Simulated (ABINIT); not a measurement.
# Beyond one shot: PbI2 (P-3m1)

Wanted: G0W0 and self-consistent gaps of PbI2 (P-3m1), with the cost of the cycles.

Calculated with ABINIT 10.8.3; PBE and many-body steps on it, plane waves.

## 1. The starting structure

Symmetry: P-3m1, No. 164, trigonal system. The conventional cell has a = 4.555 Å, b = 4.555 Å, c = 6.977 Å, α = 90.00°, β = 90.00°, γ = 120.00°. Nearest to Pb lie 6 I at 3.21 Å. Nearest to I lie 3 Pb at 3.21 Å. Farther neighbours and most contacts between anions are not listed.

The cell and positions come from the Crystallography Open Database and are kept as given unless a step says otherwise. Spin-orbit coupling is left out unless a step names it.

## 2. Empty states on the mesh, 3×3×2 mesh, 296 bands

This step: ABINIT 10.8.3; DFT, PBE, plane waves, norm-conserving pseudopotentials.

The sums over transitions need many empty states on a uniform mesh; this step solves for them.

run.abi reads:

```
acell 3*1.0 Angstrom
rprim 
  4.554999999978 0.000000000005 0.000000000000
  -2.277499999993 3.944745714217 0.000000000000
  0.000000000000 0.000000000000 6.977000000000
ntypat 2
znucl 82 53
natom 3
typat 1 2 2
xred 
  0.000000000000 0.000000000000 0.000000000000
  0.333333333333 0.666666666667 0.265000000000
  0.666666666667 0.333333333333 0.735000000000
pp_dirpath "pseudos"
pseudos "Pb.upf, I.upf"
ecut 34
ngkpt 3 3 2
nshiftk 1
shiftk 0 0 0
kptopt 1
chksymbreak 0
iscf -2
irdden 1
istwfk *1
nband 296
nbdbuf 26
tolwfr 1e-09
nstep 60
prtvol 0
indata_prefix "in"
outdata_prefix "out"
tmpdata_prefix "tmp"
```

Launch:

```sh
OMP_NUM_THREADS=1 mpirun -n 4 abinit run.abi > log
```

Numbers of over 12 decimals in the logs are rounded to 6 here.

What it wrote:

```text
.Version 10.8.3 of ABINIT. v10.8.2 released Aug 2026.

 Symmetries : space group P-3 m 1 (#164); Bravais hP (primitive hexag.)
[... echo of the input left out ...]
== DATASET  1 ==================================================================
-   mpi_nproc: 4, omp_nthreads: 1 (-1 if OMP is not activated)

--- !DatasetInfo
iteration_state: {dtset: 1, }
dimensions: {natom: 3, nkpt: 6, mband: 296, nsppol: 1, nspinor: 1, nspden: 1, mpw: 8051, }
cutoff_energies: {ecut:  34.0, pawecutdg:  -1.0, }
[...]
3.18906    3.18906    3.19237    3.19237    3.20580    3.22072    3.22072    3.22768
   3.23350    3.23350    3.24336    3.27051    3.27720    3.27783    3.28123    3.28477
 prteigrs : prtvol=0 or 1, do not print more k-points.

== END DATASET(S) ==============================================================
================================================================================

 -outvars: echo values of variables after computation  --------
            nband         296
             nkpt           6
          spgroup         164
 [... the other variables as echoed above ...]

 Calculation completed.
```

It took 4.6 min on 4 MPI ranks of Arm Neoverse V1, shared host; peak memory 0.59 GiB; 18 min of CPU time.

This step gave:

```yaml
gap: 2.234 eV
k_of_the_valence_top: 0, 0, 0.5
k_of_the_conduction_bottom: 0, 0, 0.5
least_direct_gap: 2.234 eV
k_points_computed: 6
lowest_point_of_the_top_converged_band_above_the_valence_top: 79.8763 eV
```

On this mesh the gap is 2.234 eV.

The density comes from a self-consistent run that is not shown.

## 3. Screening, 3×3×2 mesh, 270 bands, screening to 130.6 eV

The RPA dielectric matrix is built and inverted for each q.

This step: RPA screening on PBE, plane waves, norm-conserving pseudopotentials.

run.abi: that of step 2 with these lines changed.

```diff
@@ -21,10 +21,11 @@
 chksymbreak 0
-iscf -2
-irdden 1
 istwfk *1
-nband 296
-nbdbuf 26
-tolwfr 1e-09
-nstep 60
-prtvol 0
+occopt 1
+irdwfk 1
+optdriver 3
+nband 270
+ecuteps 4.8
+inclvkb 2
+awtr 1
+symchi 1
 indata_prefix "in"
```

What it wrote:

```text
.Version 10.8.3 of ABINIT. v10.8.2 released Aug 2026.

 Symmetries : space group P-3 m 1 (#164); Bravais hP (primitive hexag.)
[... echo of the input left out ...]
== DATASET  1 ==================================================================
-   mpi_nproc: 4, omp_nthreads: 1 (-1 if OMP is not activated)

--- !DatasetInfo
iteration_state: {dtset: 1, }
dimensions: {natom: 3, nkpt: 6, mband: 270, nsppol: 1, nspinor: 1, nspden: 1, mpw: 8051, }
cutoff_energies: {ecut:  34.0, pawecutdg:  -1.0, }
electrons: {nelect:   7.20000000E+01, charge:   0.00000000E+00, occopt:   1.00000000E+00, tsmear:   1.00000000E-02, }

 SCREENING: Calculation of the susceptibility and dielectric matrices

 Based on a program developped by R.W. Godby, V. Olevano, G. Onida, and L. Reining.
 Incorporated in ABINIT by V. Olevano, G.-M. Rignanese, and M. Torrent.
.Using double precision arithmetic ; gwpc =  8

[... cell and pseudopotentials left out ...]
--------------------------------------------------------------------------------

 ==== K-mesh for the wavefunctions ====
 Number of points in the irreducible wedge :     6
[... list of points left out ...]
 Together with 12 symmetry operations and time-reversal symmetry
 yields    18 points in the full Brillouin Zone.

 ==== Q-mesh for the screening function ====
 Number of points in the irreducible wedge :     6
[... list of points left out ...]
 Together with 12 symmetry operations and time-reversal symmetry
 yields    18 points in the full Brillouin Zone.

 setmesh: FFT mesh size selected  =    27x   27x   48
          total number of points  =        34992

 vcoul_init : cutoff-mode = AUXILIARY_FUNCTION
 q-points for optical limit:   1
     1)      0.000010    0.000020    0.000030

- screening: taking advantage of time-reversal symmetry
- Maximum band index for partially occupied states nbvw = 36
- Remaining bands to be divided among processors   nbcw = 234
- Number of bands treated by each node ~58

 Number of electrons calculated from density =   72.0000; Expected =   72.0000
 average of density, n =  0.085106
 r_s =    1.4103
 omega_plasma =   28.1407 [eV]

 calculating chi0 at frequencies [eV] :
  1    0.000000E+00    0.000000E+00
  2    0.000000E+00    2.814074E+01

--------------------------------------------------------------------------------
  q-point number  1        q = ( 0.000000, 0.000000, 0.000000) [r.l.u.]
--------------------------------------------------------------------------------
[... chi0 elements left out ...]
 For q-point:  0.000010 0.000020 0.000030
  dielectric constant =   6.0901
  dielectric constant without local fields =   7.5591

  Average fulfillment of the sum rule on Im[epsilon] for q-point    1 :     71.99  [%]
[... wings left out ...]
  q-point number  2        q = ( 0.333333, 0.000000, 0.000000) [r.l.u.]
--------------------------------------------------------------------------------
[... chi0 elements left out ...]
  Average fulfillment of the sum rule on Im[epsilon] for q-point    2 :     75.82  [%]

 [... 4 further q-points ...]
```

Wall time 3.1 min (4 MPI ranks); peak memory 2 GiB.

This step gave:

| Item | Value |
| --- | --- |
| ε∞ with local fields, on this mesh, along the program's q direction | 6.090 |
| the same without local fields | 7.559 |
| plasma frequency | 28.14 eV |
| plane waves in the screening matrix | 439 |

Local fields lower ε∞ by 19 %. On a Γ-centred mesh this coarse the value itself is usually too large, while a short band sum pulls it down.

## 4. G0W0

The self-energy is evaluated for the states that the input lists, and the levels follow from it, in one-shot runs by the linearised quasiparticle equation.

This step: G0W0 on PBE, plane waves, norm-conserving pseudopotentials.

run.abi: that of step 3 with these lines changed.

```diff
@@ -24,8 +24,17 @@
 irdwfk 1
-optdriver 3
+optdriver 4
 nband 270
+gwcalctyp 0
+ecutsigx 34
+symsigma 1
+nkptgw 2
+kptgw 
+  0.0000000000 0.0000000000 0.5000000000
+  0.0000000000 0.0000000000 0.0000000000
+bdgw 
+  34 39
+  34 39
 ecuteps 4.8
-inclvkb 2
-awtr 1
-symchi 1
+irdscr 1
+ppmodel 1
 indata_prefix "in"
```

What it wrote:

```text
.Version 10.8.3 of ABINIT. v10.8.2 released Aug 2026.

 Symmetries : space group P-3 m 1 (#164); Bravais hP (primitive hexag.)
[... echo of the input left out ...]
== DATASET  1 ==================================================================
-   mpi_nproc: 4, omp_nthreads: 1 (-1 if OMP is not activated)

--- !DatasetInfo
iteration_state: {dtset: 1, }
dimensions: {natom: 3, nkpt: 6, mband: 270, nsppol: 1, nspinor: 1, nspden: 1, mpw: 8051, }
cutoff_energies: {ecut:  34.0, pawecutdg:  -1.0, }
electrons: {nelect:   7.20000000E+01, charge:   0.00000000E+00, occopt:   1.00000000E+00, tsmear:   1.00000000E-02, }

 SIGMA: Calculation of the GW corrections

 Based on a program developped by R.W. Godby, V. Olevano, G. Onida, and L. Reining.
 Incorporated in ABINIT by V. Olevano, G.-M. Rignanese, and M. Torrent.
.Using double precision arithmetic ; gwpc =  8

[... cell and pseudopotentials left out ...]
--------------------------------------------------------------------------------

 ==== K-mesh for the wavefunctions ====
 Number of points in the irreducible wedge :     6
[... list of points left out ...]
 Together with 12 symmetry operations and time-reversal symmetry
 yields    18 points in the full Brillouin Zone.

 ==== Q-mesh for screening function ====
 Number of points in the irreducible wedge :     6
[... list of points left out ...]
 Together with 12 symmetry operations and time-reversal symmetry
 yields    18 points in the full Brillouin Zone.

 vcoul_init : cutoff-mode = AUXILIARY_FUNCTION
 q-points for optical limit:   1
     1)      0.000010    0.000020    0.000030
 setmesh: FFT mesh size selected  =    40x   40x   72
          total number of points  =       115200

 Number of electrons calculated from density =   72.0000; Expected =   72.0000
 average of density, n =  0.085106
 r_s =    1.4103
 omega_plasma =   28.1407 [eV]

 === KS Band Gaps ===
  >>>> For spin  1
   Minimum direct gap =   2.2338 [eV], located at k-point      :   0.0000  0.0000  0.5000
   Fundamental gap    =   2.2338 [eV], Top of valence bands at :   0.0000  0.0000  0.5000
                                       Bottom of conduction at :   0.0000  0.0000  0.5000
 SIGMA fundamental parameters:
 PLASMON POLE MODEL  1
 number of plane-waves for SigmaX                 8051
 number of plane-waves for SigmaC and W            439
 number of plane-waves for wavefunctions          8051
 number of bands                                   270
 number of independent spin polarizations            1
 number of spinorial components                      1
 number of k-points in IBZ                           6
 number of q-points in IBZ                           6
 number of symmetry operations                      12
 number of k-points in BZ                           18
 number of q-points in BZ                           18
 number of frequencies for dSigma/dE                 9
 frequency step for dSigma/dE [eV]                0.25
 number of omega for Sigma on real axis              0
 max omega for Sigma on real axis  [eV]           0.00
 zcut for avoiding poles [eV]                     0.10

 EPSILON^-1 parameters (SCR file):
 dimension of the eps^-1 matrix on file            439
 dimension of the eps^-1 matrix used               439
 number of plane-waves for wavefunctions          8051
 number of bands                                   270
 number of q-points in IBZ                           6
 number of frequencies                               2
 number of real frequencies                          1
 number of imag frequencies                          1

 matrix elements of self-energy operator (all in [eV])

 Perturbative Calculation

--- !SelfEnergy_ee
iteration_state: {dtset: 1, }
kpoint     : [   0.000,    0.000,    0.500, ]
spin       : 1
KS_gap     :    2.234
QP_gap     :    3.077
Delta_QP_KS:    0.844
data: !SigmaeeData |
     Band     E0 <VxcDFT>   SigX SigC(E0)      Z dSigC/dE  Sig(E)    E-E0       E
       34   3.214 -13.619 -16.284   1.718   0.797  -0.255 -14.374  -0.755   2.458
       35   3.214 -13.619 -16.284   1.718   0.797  -0.255 -14.374  -0.755   2.458
       36   3.966 -13.941 -15.803   1.141   0.803  -0.245 -14.521  -0.580   3.386
       37   6.200  -9.978  -6.277  -3.381   0.824  -0.213  -9.714   0.264   6.464
       38   7.163 -10.948  -7.106  -3.376   0.819  -0.221 -10.566   0.381   7.544
       39   7.163 -10.948  -7.106  -3.376   0.819  -0.221 -10.566   0.381   7.544

--- !SelfEnergy_ee
iteration_state: {dtset: 1, }
kpoint     : [   0.000,    0.000,    0.000, ]
spin       : 1
KS_gap     :    3.192
QP_gap     :    4.175
Delta_QP_KS:    0.983
data: !SigmaeeData |
     Band     E0 <VxcDFT>   SigX SigC(E0)      Z dSigC/dE  Sig(E)    E-E0       E
[...]
37   6.445 -10.167  -6.467  -3.353   0.822  -0.217  -9.882   0.285   6.730
       38   7.346 -11.220  -7.300  -3.421   0.816  -0.225 -10.813   0.408   7.754
       39   7.346 -11.220  -7.300  -3.421   0.816  -0.225 -10.813   0.408   7.754

== END DATASET(S) ==============================================================
================================================================================

 -outvars: echo values of variables after computation  --------
           etotal      0.0000000000E+00
            nband         270
             nkpt           6
          spgroup         164
 [... the other variables as echoed above ...]

 Calculation completed.
```

Elapsed: 49 s, on 4 MPI ranks; peak memory 1.8 GiB; 3.3 min of CPU time.

This step gave:

| Quantity | Value |
| --- | --- |
| G0W0 gap on the points computed | 3.078 eV |
| starting gap on the mesh | 2.234 eV |
| k of the valence top | 0, 0, 0.5 |
| k of the conduction bottom | 0, 0, 0.5 |
| Z at the valence top | 0.803 |
| Z at the conduction bottom | 0.824 |
| least direct G0W0 gap on the computed points | 3.078 eV |

The gap on the mesh goes from 2.23 eV to 3.08 eV, a correction of +0.84 eV.

## 5. evGW0, cycle 1

This step: evGW0 on PBE, plane waves, norm-conserving pseudopotentials.

run.abi: that of step 4 with these lines changed.

```diff
@@ -26,12 +26,20 @@
 nband 270
-gwcalctyp 0
+gwcalctyp 10
 ecutsigx 34
 symsigma 1
-nkptgw 2
+nkptgw 6
 kptgw 
+  0.0000000000 0.0000000000 0.0000000000
+  0.3333333333 0.0000000000 0.0000000000
+  0.3333333333 0.3333333333 0.0000000000
   0.0000000000 0.0000000000 0.5000000000
-  0.0000000000 0.0000000000 0.0000000000
+  0.3333333333 0.0000000000 0.5000000000
+  0.3333333333 0.3333333333 0.5000000000
 bdgw 
-  34 39
-  34 39
+  30 40
+  30 40
+  30 40
+  30 40
+  30 40
+  30 40
 ecuteps 4.8
```

What it wrote:

```text
.Version 10.8.3 of ABINIT. v10.8.2 released Aug 2026.

 Symmetries : space group P-3 m 1 (#164); Bravais hP (primitive hexag.)
[... echo of the input left out ...]
== DATASET  1 ==================================================================
-   mpi_nproc: 4, omp_nthreads: 1 (-1 if OMP is not activated)

--- !DatasetInfo
iteration_state: {dtset: 1, }
dimensions: {natom: 3, nkpt: 6, mband: 270, nsppol: 1, nspinor: 1, nspden: 1, mpw: 8051, }
cutoff_energies: {ecut:  34.0, pawecutdg:  -1.0, }
electrons: {nelect:   7.20000000E+01, charge:   0.00000000E+00, occopt:   1.00000000E+00, tsmear:   1.00000000E-02, }

 SIGMA: Calculation of the GW corrections

 Based on a program developped by R.W. Godby, V. Olevano, G. Onida, and L. Reining.
 Incorporated in ABINIT by V. Olevano, G.-M. Rignanese, and M. Torrent.
.Using double precision arithmetic ; gwpc =  8

[... cell and pseudopotentials left out ...]
--------------------------------------------------------------------------------

 ==== K-mesh for the wavefunctions ====
 Number of points in the irreducible wedge :     6
[... list of points left out ...]
 Together with 12 symmetry operations and time-reversal symmetry
 yields    18 points in the full Brillouin Zone.

 ==== Q-mesh for screening function ====
 Number of points in the irreducible wedge :     6
[... list of points left out ...]
 Together with 12 symmetry operations and time-reversal symmetry
 yields    18 points in the full Brillouin Zone.

 vcoul_init : cutoff-mode = AUXILIARY_FUNCTION
 q-points for optical limit:   1
     1)      0.000010    0.000020    0.000030
 setmesh: FFT mesh size selected  =    40x   40x   72
          total number of points  =       115200

 Number of electrons calculated from density =   72.0000; Expected =   72.0000
[...]
KS_gap     :    3.905
QP_gap     :    4.951
Delta_QP_KS:    1.046
data: !SigmaeeData |
     Band     E_DFT   <VxcDFT>   E(N-1)  <Hhartree>   SigX  SigC[E(N-1)]    Z     dSigC/dE  Sig[E(N)]  DeltaE  E(N)_pert E(N)_diago
[...]
--- !SelfEnergy_ee
iteration_state: {dtset: 1, }
kpoint     : [   0.333,    0.333,    0.500, ]
spin       : 1
KS_gap     :    3.474
QP_gap     :    4.451
Delta_QP_KS:    0.977
data: !SigmaeeData |
     Band     E_DFT   <VxcDFT>   E(N-1)  <Hhartree>   SigX  SigC[E(N-1)]    Z     dSigC/dE  Sig[E(N)]  DeltaE  E(N)_pert E(N)_diago
[...]
39     8.155   -11.668     8.155    19.823    -7.603    -3.477     0.815    -0.227   -11.189     0.479     8.634     8.743
       40    11.070    -7.415    11.070    18.486    -3.584    -3.763     0.825    -0.212    -7.359     0.057    11.127    11.139

 New Fermi energy :        1.794142E-01 Ha ,    4.882109E+00 eV

 === QP Band Gaps ===
  >>>> For spin  1
   Minimum direct gap =   3.2756 [eV], located at k-point      :   0.0000  0.0000  0.5000
   Fundamental gap    =   3.2756 [eV], Top of valence bands at :   0.0000  0.0000  0.5000
                                       Bottom of conduction at :   0.0000  0.0000  0.5000

 writing QP data on file : out_QPS

 Convergence of QP corrections
 >>>>> For spin  1 <<<<<
.  kptgw no:  1; Maximum DeltaE = ( -14.374  -0.000) for band index:  1
.  kptgw no:  2; Maximum DeltaE = ( -13.870   0.000) for band index:  2
.  kptgw no:  3; Maximum DeltaE = ( -10.411  -0.000) for band index:  3
.  kptgw no:  4; Maximum DeltaE = (  -0.779  -0.000) for band index:  2
.  kptgw no:  5; Maximum DeltaE = (  -0.753  -0.000) for band index:  2
.  kptgw no:  6; Maximum DeltaE = (  -0.716   0.000) for band index:  3

== END DATASET(S) ==============================================================
================================================================================

 -outvars: echo values of variables after computation  --------
           etotal      0.0000000000E+00
            nband         270
             nkpt           6
          spgroup         164
 [... the other variables as echoed above ...]

 Calculation completed.
```

The job ended after 6.1 min (4 MPI ranks; peak memory 2 GiB).

Numbers from this step:

| Quantity | Value |
| --- | --- |
| quasiparticle gap on the mesh | 3.276 eV |
| gap of the density functional on the mesh | 2.234 eV |
| k of the valence top | 0, 0, 0.5 |
| k of the conduction bottom | 0, 0, 0.5 |
| Z at the valence top | 0.803 |
| Z at the conduction bottom | 0.824 |
| least direct quasiparticle gap on the computed points | 3.276 eV |

Against G0W0 in ABINIT (3×3×2 mesh, 270 bands, screening to 130.6 eV, Godby-Needs plasmon pole), the gap moves by +0.198 eV. This first cycle still uses the starting levels; it takes the full correction, at all points of the mesh, and its linearised value is 3.078 eV.

## 6. evGW0, cycle 2

The corrected levels of the last cycle go back in.

run.abi: that of step 5 with these lines changed.

```diff
@@ -47,2 +47,3 @@
 ppmodel 1
+irdqps 1
 indata_prefix "in"
```

What it wrote:

```text
.Version 10.8.3 of ABINIT. v10.8.2 released Aug 2026.

 Symmetries : space group P-3 m 1 (#164); Bravais hP (primitive hexag.)
[... echo of the input left out ...]
== DATASET  1 ==================================================================
-   mpi_nproc: 4, omp_nthreads: 1 (-1 if OMP is not activated)

--- !DatasetInfo
iteration_state: {dtset: 1, }
dimensions: {natom: 3, nkpt: 6, mband: 270, nsppol: 1, nspinor: 1, nspden: 1, mpw: 8051, }
cutoff_energies: {ecut:  34.0, pawecutdg:  -1.0, }
[...]
.  kptgw no:  4; Maximum DeltaE = (   0.055   0.000) for band index:  2
.  kptgw no:  5; Maximum DeltaE = (   0.078  -0.000) for band index: 10
.  kptgw no:  6; Maximum DeltaE = (   0.068   0.001) for band index:  2

== END DATASET(S) ==============================================================
================================================================================

 -outvars: echo values of variables after computation  --------
           etotal      0.0000000000E+00
            nband         270
             nkpt           6
          spgroup         164
 [... the other variables as echoed above ...]

 Calculation completed.
```

Run time: 6.1 min. Hardware: 4 MPI ranks; peak memory 2 GiB.

Numbers from this step:

```yaml
quasiparticle_gap_on_the_mesh: 3.188 eV
gap_of_the_density_functional_on_the_mesh: 2.234 eV
k_of_the_valence_top: 0, 0, 0.5
k_of_the_conduction_bottom: 0, 0, 0.5
least_direct_quasiparticle_gap_on_the_computed_points: 3.188 eV
```

Against the cycle before, the gap moves by −0.088 eV.

(Part 1 of 3 ends here.)

[Paths, hosts, dates, memory and timing lines, banners, echoed tables and standing remarks are left out of the program output.]

[Logs are printed without paths, hosts, clocks, repeated set-up lines and the standing remarks that a program may print on its own settings, such as how far it seeks lower states.]

[Runs of the session that timed out or met a known fault of the program may be left out.]

[Hosts, paths, dates, database ids (printed as entryN), source tags and the programs' standing remarks are cut or masked in the printed files.]

[G0W0 gaps are taken among the corrected bands and points alone; a level outside them can change the order at an edge.]

[Where the unnamed code stands beside ABINIT at settings called matched, ABINIT's density can come from a denser mesh and the files from another edition; pairs whose starting gaps differed by over 0.03 eV were left out, so agreement reads better than it is.]
